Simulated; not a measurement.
## V_Li (0) in a 384-atom cell of Li2Se (Fm-3m)

How does the lattice of Li2Se (Fm-3m) respond to V_Li at charge 0, and which states lie at the filling edge? The model is a cell of 384 host atoms with 1 Li taken out.

Method: plane-wave PAW DFT, PBE; relaxation and single points of a defect supercell.

## (1) The structure

The cell holds 383 atoms: 255 Li and 128 Se. Its edges and angles: a = 20.806 Å, b = 20.806 Å, c = 20.806 Å, α = 109.5°, β = 109.5°, γ = 109.5°. It derives from Li2Se (space group Fm-3m). Nearest the centre at fractional (0.500, 0.500, 0.625): Se189 at 2.60 Å, Se373 at 2.60 Å, Se276 at 2.60 Å, Se368 at 2.60 Å, Li357 at 3.00 Å, Li260 at 3.00 Å, Li356 at 3.00 Å, Li173 at 3.00 Å.

The host's dielectric constants go in as inputs: 4.40 for the electrons alone, 8.24 with the ions, computed on the host (DFPT, PBEsol).

The cell's shortest repeat is 20.8 Å.

Spin is on, and the cell's moment is fixed at 1 μB.

## (2) The atoms on their starting sites, PBE

The electron count is odd, so at least one spin is unpaired; this run locks the moment at 1 μB.

q0_M1.ideal/input.yaml

```yaml
crystal:
  lattice:
    - [-6.00612139, 6.00612139, 6.00612139]
    - [6.00612139, -6.00612139, 6.00612139]
    - [6.00612139, 6.00612139, -6.00612139]
  atoms:
    - { symbol: Li, position: [0.0, 0.0, 0.25] }
    - { symbol: Li, position: [0.0, 0.25, 0.0] }
    - { symbol: Li, position: [0.0, 0.5, 0.75] }
    - { symbol: Li, position: [0.0, 0.75, 0.5] }
    - { symbol: Li, position: [0.25, 0.0, 0.0] }
    - { symbol: Li, position: [0.25, 0.25, 0.75] }
    - { symbol: Li, position: [0.25, 0.5, 0.5] }
    - { symbol: Li, position: [0.25, 0.75, 0.25] }
    - { symbol: Li, position: [0.5, 0.0, 0.75] }
    - { symbol: Li, position: [0.5, 0.25, 0.5] }
    - { symbol: Li, position: [0.5, 0.5, 0.25] }
    - { symbol: Li, position: [0.5, 0.75, 0.0] }
    - { symbol: Li, position: [0.75, 0.0, 0.5] }
    - { symbol: Li, position: [0.75, 0.25, 0.25] }
    - { symbol: Li, position: [0.75, 0.5, 0.0] }
    - { symbol: Li, position: [0.75, 0.75, 0.75] }
    - { symbol: Li, position: [0.0, 0.0, 0.75] }
    - { symbol: Li, position: [0.0, 0.25, 0.5] }
    - { symbol: Li, position: [0.0, 0.5, 0.25] }
    - { symbol: Li, position: [0.0, 0.75, 0.0] }
    - { symbol: Li, position: [0.25, 0.0, 0.5] }
    - { symbol: Li, position: [0.25, 0.25, 0.25] }
    - { symbol: Li, position: [0.25, 0.5, 0.0] }
    - { symbol: Li, position: [0.25, 0.75, 0.75] }
    - { symbol: Li, position: [0.5, 0.0, 0.25] }
    - { symbol: Li, position: [0.5, 0.25, 0.0] }
    - { symbol: Li, position: [0.5, 0.5, 0.75] }
    - { symbol: Li, position: [0.5, 0.75, 0.5] }
    - { symbol: Li, position: [0.75, 0.0, 0.0] }
    - { symbol: Li, position: [0.75, 0.25, 0.75] }
    - { symbol: Li, position: [0.75, 0.5, 0.5] }
    - { symbol: Li, position: [0.75, 0.75, 0.25] }
    - { symbol: Se, position: [0.0, 0.0, 0.0] }
    - { symbol: Se, position: [0.0, 0.25, 0.75] }
    - { symbol: Se, position: [0.0, 0.5, 0.5] }
    - { symbol: Se, position: [0.0, 0.75, 0.25] }
    - { symbol: Se, position: [0.25, 0.0, 0.75] }
    - { symbol: Se, position: [0.25, 0.25, 0.5] }
    - { symbol: Se, position: [0.25, 0.5, 0.25] }
    - { symbol: Se, position: [0.25, 0.75, 0.0] }
    - { symbol: Se, position: [0.5, 0.0, 0.5] }
    - { symbol: Se, position: [0.5, 0.25, 0.25] }
    - { symbol: Se, position: [0.5, 0.5, 0.0] }
    - { symbol: Se, position: [0.5, 0.75, 0.75] }
    - { symbol: Se, position: [0.75, 0.0, 0.25] }
    - { symbol: Se, position: [0.75, 0.25, 0.0] }
    - { symbol: Se, position: [0.75, 0.5, 0.75] }
    - { symbol: Se, position: [0.75, 0.75, 0.5] }
  supercell: [2, 2, 2]
  defects: [{ vacancy: 336 }]
basis:
  ecutwfc: 420
  xc_grid: 2
hamiltonian:
  xc: pbe
kpoints:
  mp_grid: { grid: [1, 1, 1] }
magnetization:
  spin_polarized: true
  initial_magnetization: 1
  spin_locking: { lock_magnetization: hard }
scf:
  occupations: { method: fermi_dirac, width: 0.01 }
  max_iter: 80
output:
  forces: true
  charged_corrections:
    epsilon: 4.4
    static_epsilon: 8.24
    defect_position: [0.5, 0.5, 0.625]
  eigenvalues: true
checkpoint:
  write: "../q0_M1.ideal.run"
  compress: false
  write_wavefunctions: false
  write_every: 100000
```

On the command line:

```sh
> dft run input.yaml --threads 32 --pin off --max-ram 84787MiB --backend cuda --events-out ev --progress --plain --runs-dir out --max-vram 78GiB
```

Numbers of over 12 decimals in the logs are rounded to 6 here.

The log of the run:

```text
[... repeated set-up lines and file paths are left out, and long positions are rounded to six places ...]
Engine: dft, aarch64-unknown-linux-gnu
Pseudopotentials: kind: paw
Pseudopotential: Li, paw, valence charge 3, recommended cutoff 420 eV (normal), Li.paw
Pseudopotential: Se, paw, valence charge 16, recommended cutoff 420 eV (normal), Se.paw
Functional definition: PBE
  parameter kappa = 0.804
  parameter beta = 0.066725
  exchange = pbe_x(kappa = kappa, mu = beta*pi^2/3)
  correlation = pbe_c(beta = beta)
device memory: the entry about to start is reckoned to put 48.0 GiB on a device that reports 156.4 GiB free (of which the cap on the GPU budget leaves the run 78.0 GiB)
GPU FFT provider: cuFFT
GPU libraries: cuBLAS 13.8.1, cuFFT 12.4.0, cuSOLVER 12.3.2
GPU matrix products: emulated (plane waves: as basis.precision tells), large ones in fixed point in workspaces of 1.00 GiB
Crystal: 383 atoms, lattice volume = 6933.177 Å³
Basis set: ecut = 420 eV, 135641 PW (Γ), exchange–correlation on 288×288×288 points (8 copies of the dense FFT grid, shifted against one another)
Bands: 1790, of which v1, the nominal top of the filled ones, is band 1407 counted from 1 (1406 counted from 0)
Symmetry: 24 space group operations
Space group: I-43m (ITA 217), of the structure as read, at distance tolerance 1.9e-4 Å
Magnetic group: BNS 217.78 (UNI 1580), of the structure as read, at distance tolerance 1.9e-4 Å
k-points: 1
Non-local potential: Li, projectors of the file, l = 0: 3, l = 1: 2, l = 2: 1
Non-local potential: Se, projectors of the file, l = 0: 2, l = 1: 2, l = 2: 3, l = 3: 1
PAW form: soft (Blöchl's): semilocal exchange-correlation on the pseudo side does not see the compensation charge
PAW one-centre angular grid: Li, 110 points (default); XC on 64 Gauss nodes
PAW one-centre angular grid: Se, 590 points (default); XC on 64 Gauss nodes
Initial density: superposition of atomic densities (chi_scale 0.1, normalization cell, long waves kept (reshape's long-wave potential 0.10 eV rms))
Starting moments: Σ|m| = 1 μB on 383 of 383 sites
Initial wavefunctions: pseudopotential atomic-orbital guess
GPU buffer pool allocated for 2985984 grid points (all kernels)
GPU transforms: local potential and band sums: pruned to the plane-wave sphere, on 144×144×144
Functional: x = pbe(κ = 0.804, μ = 0.219515), c = pbe(β = 0.066725)
iter 1 solved again at ethr=1.48e-3 eV; its pass at ethr=3.10e-3 eV (dr2=4.17e1 eV) is discarded
SCF iter   1: F=—  HF=-752728.877534 eV  |Δ(HF+E_count)|=         —  Δρ=1.52e-2 (↑1.49e-2 ↓1.52e-2)  dr2=4.18e1  dr2_m=2.80e-2  M=1.000 μB ∫|m|=1.030 μB  Hψ=56768
preconditioner: auto → Resta (q_TF=auto, 2.347 Å⁻¹)  ε∞=3.2  [insulator: Δε(μ)=2.409 eV  Ē_g=9.576 eV  σ=0.010 eV  W_gap=0.67  n_scr=1504 (ndim 8)  ℏωp=14.3 eV  f_vac=0.000  D(μ)=66.67/eV (n_scr^D=248)  ε∞_Penn≈3.2]
spin=Collinear: Resta preconditioning applied to the charge; magnetization (m = ρ↑ − ρ↓) channel mixes plain (no charge-response kernel on spin).
SCF iter   2: F=—  HF=-752724.086899 eV  |Δ(HF+E_count)|=    4.79e0  Δρ=1.10e-2 (↑1.08e-2 ↓1.10e-2)  dr2=2.37e1  dr2_m=9.97e-3  M=1.000 μB ∫|m|=1.033 μB  Hψ=4120
SCF iter   3: F=—  HF=-752721.657788 eV  |Δ(HF+E_count)|=    2.43e0  Δρ=1.45e-3 (↑1.40e-3 ↓1.45e-3)  dr2=1.23e0  dr2_m=1.24e-3  M=1.000 μB ∫|m|=1.090 μB  Hψ=3598
SCF iter   4: F=—  HF=-752721.987848 eV  |Δ(HF+E_count)|=   3.30e-1  Δρ=7.82e-4 (↑6.52e-4 ↓7.82e-4)  dr2=2.62e-1  dr2_m=2.20e-3  M=1.000 μB ∫|m|=1.088 μB  Hψ=5445
SCF iter   5: F=—  HF=-752722.084778 eV  |Δ(HF+E_count)|=   9.69e-2  Δρ=3.28e-4 (↑2.67e-4 ↓3.28e-4)  dr2=4.48e-2  dr2_m=3.70e-4  M=1.000 μB ∫|m|=1.096 μB  Hψ=5700
SCF iter   6: F=—  HF=-752722.119118 eV  |Δ(HF+E_count)|=   3.43e-2  Δρ=1.32e-4 (↑1.05e-4 ↓1.32e-4)  dr2=7.90e-3  dr2_m=6.95e-5  M=1.000 μB ∫|m|=1.087 μB  Hψ=5084
SCF iter   7: F=—  HF=-752722.127781 eV  |Δ(HF+E_count)|=   8.66e-3  Δρ=4.07e-5 (↑3.33e-5 ↓4.07e-5)  dr2=6.26e-4  dr2_m=5.78e-6  M=1.000 μB ∫|m|=1.089 μB  Hψ=5644
SCF iter   8: F=—  HF=-752722.120371 eV  |Δ(HF+E_count)|=   7.41e-3  Δρ=7.87e-6 (↑7.82e-6 ↓7.87e-6)  dr2=1.86e-5  dr2_m=1.23e-8  M=1.000 μB ∫|m|=1.090 μB  Hψ=4402
SCF iter   9: F=—  HF=-752722.128676 eV  |Δ(HF+E_count)|=   8.30e-3  Δρ=1.65e-6 (↑1.65e-6 ↓1.65e-6)  dr2=1.59e-6  dr2_m=4.25e-9  M=1.000 μB ∫|m|=1.089 μB  Hψ=4396
SCF iter  10: F=—  HF=-752722.128677 eV  |Δ(HF+E_count)|=   1.41e-6  Δρ=4.83e-7 (↑4.59e-7 ↓4.83e-7)  dr2=7.71e-8  dr2_m=1.77e-10  M=1.000 μB ∫|m|=1.089 μB  Hψ=26418
SCF iter  11: F=-752722.128677 eV  HF=-752722.128677 eV  |Δ(HF+E_count)|=   5.06e-8  Δρ=1.61e-7 (↑1.53e-7 ↓1.61e-7)  dr2=6.37e-9  dr2_m=3.29e-11  M=1.000 μB ∫|m|=1.089 μB  Hψ=9233
SCF 1 converged in 11 iterations: F = -752722.128677 eV  dr2 = 6.37e-9
  greatest PAW one-centre occupation: 1.000 electrons in one spin orbital (limit 2), on the Se atom at site 372 (counted from 0), in its partial waves of l = 2
SCF converged after 11 iterations
Stability checked in part: among states of this total moment the steps that led to this state did not find it unstable. No probe was made; neither looks for a lower state of another moment (fixed_total_moment; see scf.lower_state_search)
Magnetization: 1.0000 μB (1407.0000 up, 1406.0000 down)
Absolute magnetization: 1.0562 μB (∫|ρ↑−ρ↓|, with the PAW one-centre terms)
Spin contamination: 0.0003 ħ² per cell (⟨S²⟩ above its minimum at these occupations)
Per-site moments (μB) at R_I (Å): [(7.814542617147778e-5, 1.072800), (3.435145650480638e-5, 1.072800), (0.000175411, 1.072800), [... 6 left out ...]
Free energy (F): -752722.128677 eV
Harris-Foulkes:  -752722.128677 eV  (|F-HF|=1.25e-8)
Internal energy: -752722.109582 eV  (E = F + TS)
E sigma→0 (E₀):  -752722.119129 eV
Entropy (-TS):   -0.019095 eV (-0.050 meV/atom)
Fermi energy:    3.506650 (↑ 4.907713, ↓ 3.506650) eV
--- Per-component energies (eV) ---
  E_band       = -75517.793906
  E_kinetic    = 20988.286570
  E_local      = -386736.109585  (includes V_loc(G=0)·N_el)
  E_nonlocal   = -84812.354934
  E_hartree    = 183246.663956
  E_xc         = -16256.789643
  E_vxc        = -16335.541836  (∫ρ·V_xc dr)
  E_paw        = -249962.617368  (= ΣΔE_a)
  E_vpaw       = 24884.662374  (= ΣTr[D̂ρ^β])
  E_aug_tail   = -0.055838  (compensation charges beyond the density's cutoff)
  E_ewald      = -219189.132740
  E_smearing   = -0.019095  (= −TS)
  E_closure    = 0.000000  (closes the sum)
  Σ components = -752722.128677   (vs F -752722.128677, Δ=0.00e0)
--- Forces (eV/Å), atoms counted from 1 ---
  atom   1  Li    -0.00067791    -0.00067791    -0.00067791
  atom   2  Li     0.00051423    -0.00091677     0.00086594
  [... 4 atoms left out ...]
  [... 377 more lines of this table ...]
  max |Σ_I F_I| component: 1.75e-16 eV/Å
--- Band table (eV) ---
  k-point 0 ↑: bands = ["-42.2336", "-42.2336", "-42.2336", "-42.2336", "-42.2335", "-42.2335", "-42.2335", "-42.2335", "-42.2335", [... rest cut ...]
  k-point 0 ↓: bands = ["-42.2328", "-42.2328", "-42.2328", "-42.2328", "-42.2327", "-42.2327", "-42.2327", "-42.2327", "-42.2327", [... rest cut ...]
```

It took 16 s on 1 × NVIDIA GB200 with 32 threads of Arm Neoverse V2, shared host; peak memory 3.2 GiB; 37 s of CPU time.

In the SCF lines HF is the Harris–Foulkes energy and dr2 the Hartree energy of the density residual, in eV; the loop may stop once dr2 is under the threshold and the program's other checks hold. Hψ counts applications of the Hamiltonian.

The largest moments in the atoms' spheres: Se189 0.07, Se276 0.07, Se373 0.07, Se368 0.07, Se94 0.01, Se275 0.01 μB.

## (3) Relaxing the atoms

Each atom starts 0.05 Å or so off its site in a random direction: a symmetric start keeps its symmetry, and would miss off-centre moves and Jahn–Teller distortions.

A first try with fixed occupations did not converge (80 cycles in all, 37 s). This run has a Fermi–Dirac width of 0.01 eV.

q0_M1.relax_smeared/input.yaml, as its differences from q0_M1.ideal/input.yaml of step 2:

```diff
@@ -76,7 +76,10 @@
     defect_position: [0.5, 0.5, 0.625]
-  eigenvalues: true
+relax:
+  f_tol: 0.02
+  max_steps: 60
+  random_displacement: { amplitude: 0.05, seed: 26 }
 checkpoint:
-  write: "../q0_M1.ideal.run"
+  write: "../q0_M1.relax_smeared.run"
   compress: false
-  write_wavefunctions: false
+  write_wavefunctions: true
   write_every: 100000
```

The log of the run:

```text
[...]
GPU FFT provider: cuFFT
GPU libraries: cuBLAS 13.8.1, cuFFT 12.4.0, cuSOLVER 12.3.2
[...]
Crystal: 383 atoms, lattice volume = 6933.177 Å³
Basis set: ecut = 420 eV, 135641 PW (Γ), exchange–correlation on 288×288×288 points (8 copies of the dense FFT grid, shifted against one another)
Bands: 1790, of which v1, the nominal top of the filled ones, is band 1407 counted from 1 (1406 counted from 0)
Symmetry: 1 space group operations
k-points: 1
[...]
Starting moments: Σ|m| = 1 μB on 383 of 383 sites
[...]
GPU buffer pool allocated for 2985984 grid points (all kernels)
[...]
SCF iter  19: F=-752720.578115 eV  HF=-752720.578122 eV  |Δ(HF+E_count)|=   9.19e-7  Δρ=1.64e-6 (↑1.28e-6 ↓1.64e-6)  dr2=7.89e-6  dr2_m=1.83e-8  M=1.000 μB ∫|m|=1.091 μB  Hψ=8813
SCF 1 converged in 19 iterations: F = -752720.578115 eV  dr2 = 7.89e-6
[...]
relax step   1: F+E_penalty+E_count = -752720.57811470 eV  Δ(F+E_penalty+E_count) = +0.000e0 eV  max|allowed force component| = 3.890e-1 eV/Å  Δτ_max = 0.0000 Å  (19 SCF iters, dr2 threshold 1.00e-5 eV, accepted)
[...]
relax step   2: F+E_penalty+E_count = -752721.60507652 eV  Δ(F+E_penalty+E_count) = -1.027e0 eV  max|allowed force component| = 2.509e-1 eV/Å  Δτ_max = 0.1890 Å  (8 SCF iters, dr2 threshold 9.46e-6 eV, accepted)
relax step   3: F+E_penalty+E_count = -752722.33349232 eV  Δ(F+E_penalty+E_count) = -7.284e-1 eV  max|allowed force component| = 1.656e-2 eV/Å  Δτ_max = 0.0762 Å  (7 SCF iters, dr2 threshold 3.93e-6 eV, accepted)
[...]
relax step   4: F+E_penalty+E_count = -752722.33349455 eV  Δ(F+E_penalty+E_count) = -2.235e-6 eV  max|allowed force component| = 1.655e-2 eV/Å  Δτ_max = 0.0000 Å  (4 SCF iters, accepted)
NSCF: frozen V_eff on 1 k-points
the band table was solved once a step of the walk had ended and its energy, with any forces and stress, was formed, with the checks that follow a solve (13458 applications of the Hamiltonian). They found nothing against the state; [...]
SCF converged after 4 iterations
Magnetization: 1.0000 μB (1407.0000 up, 1406.0000 down)
Absolute magnetization: 1.0558 μB (∫|ρ↑−ρ↓|, with the PAW one-centre terms)
[...]
Per-site moments (μB) at R_I (Å): [(0.000138522, 1.071720), (6.660232803450402e-5, 1.071356), (0.000124789, 1.067299), [... 6 left out ...]
Free energy (F): -752722.333495 eV
[...]
Internal energy: -752722.314434 eV  (E = F + TS)
E sigma→0 (E₀):  -752722.323964 eV
Entropy (-TS):   -0.019061 eV (-0.050 meV/atom)
Fermi energy:    3.425149 (↑ 4.890760, ↓ 3.425149) eV
[...]
--- Forces (eV/Å), atoms counted from 1 ---
  atom   1  Li    -0.00493719    -0.00522012     0.00131731
  atom   2  Li     0.00065403     0.00003335     0.00082610
  [... 4 atoms left out ...]
  [... 377 more lines of this table ...]
  max |Σ_I F_I| component: 3.06e-5 eV/Å
--- Band table (eV) ---
[...]
--- Relaxed structure (4 steps of the walk, 4 accepted, 0 SCFs on fresh bases) ---
  F+E_penalty+E_count = -752722.33349455 eV   max|allowed force component| = 1.655e-2 eV/Å
  atoms:
    - { symbol: Li, position: [0.000399, 0.000340, 0.125441] }
    - { symbol: Li, position: [0.000235, 0.125170, 0.000206] }
    [... 4 atoms left out ...]
  [... 377 more lines of this table ...]
```

Wall time 39 s (1 × NVIDIA GB200 with 32 threads); peak memory 13 GiB; 1.9 min of CPU time.

Step by step:

```
step  energy less that of the first step (eV)  largest force component (eV/Å)
   1                                   0.0000                          0.3890
   2                                  -1.0270                          0.2509
   3                                  -1.7554                          0.0166
   4                                  -1.7554                          0.0165
```

The atoms that moved most (Å, from the sites as typed, ahead of the random displacement):

```
 atom      dx      dy      dz  length
Li260   0.181   0.000   0.001   0.181
Li357   0.001   0.001  -0.180   0.180
Li173  -0.004   0.176   0.000   0.176
Li356   0.001  -0.175  -0.002   0.175
Li353  -0.169   0.003  -0.001   0.169
 Li80   0.003   0.001   0.162   0.163
Se368  -0.065  -0.065   0.069   0.115
Se373   0.066   0.064   0.066   0.113
```

The largest force component ends at 0.0165 eV/Å, within the tolerance of 0.02 eV/Å. The energy fell by 1.76 eV, counted from the randomly displaced start.

Neighbours of the ideal centre at the end:

```
 atom  distance (Å)
Se189         2.707
Se276         2.712
Se373         2.714
Se368         2.717
Li260         2.823
Li357         2.825
Li356         2.827
Li173         2.828
Li353         2.834
 Li80         2.840
```

[end of part 1 of 2]

[Logs are printed without paths, hosts, clocks, repeated set-up lines and the standing remarks that a program may print on its own settings, such as how far it seeks lower states.]

[Hosts, paths, dates, database ids (printed as entryN), source tags and the programs' standing remarks are cut or masked in the printed files.]

[A defect's name tells the site on which it was built; relaxed atoms can leave that site.]

[For some hosts the program warned that the k-mesh of the response run may be too coarse for force constants and the static dielectric constant; such warnings are not shown here.]
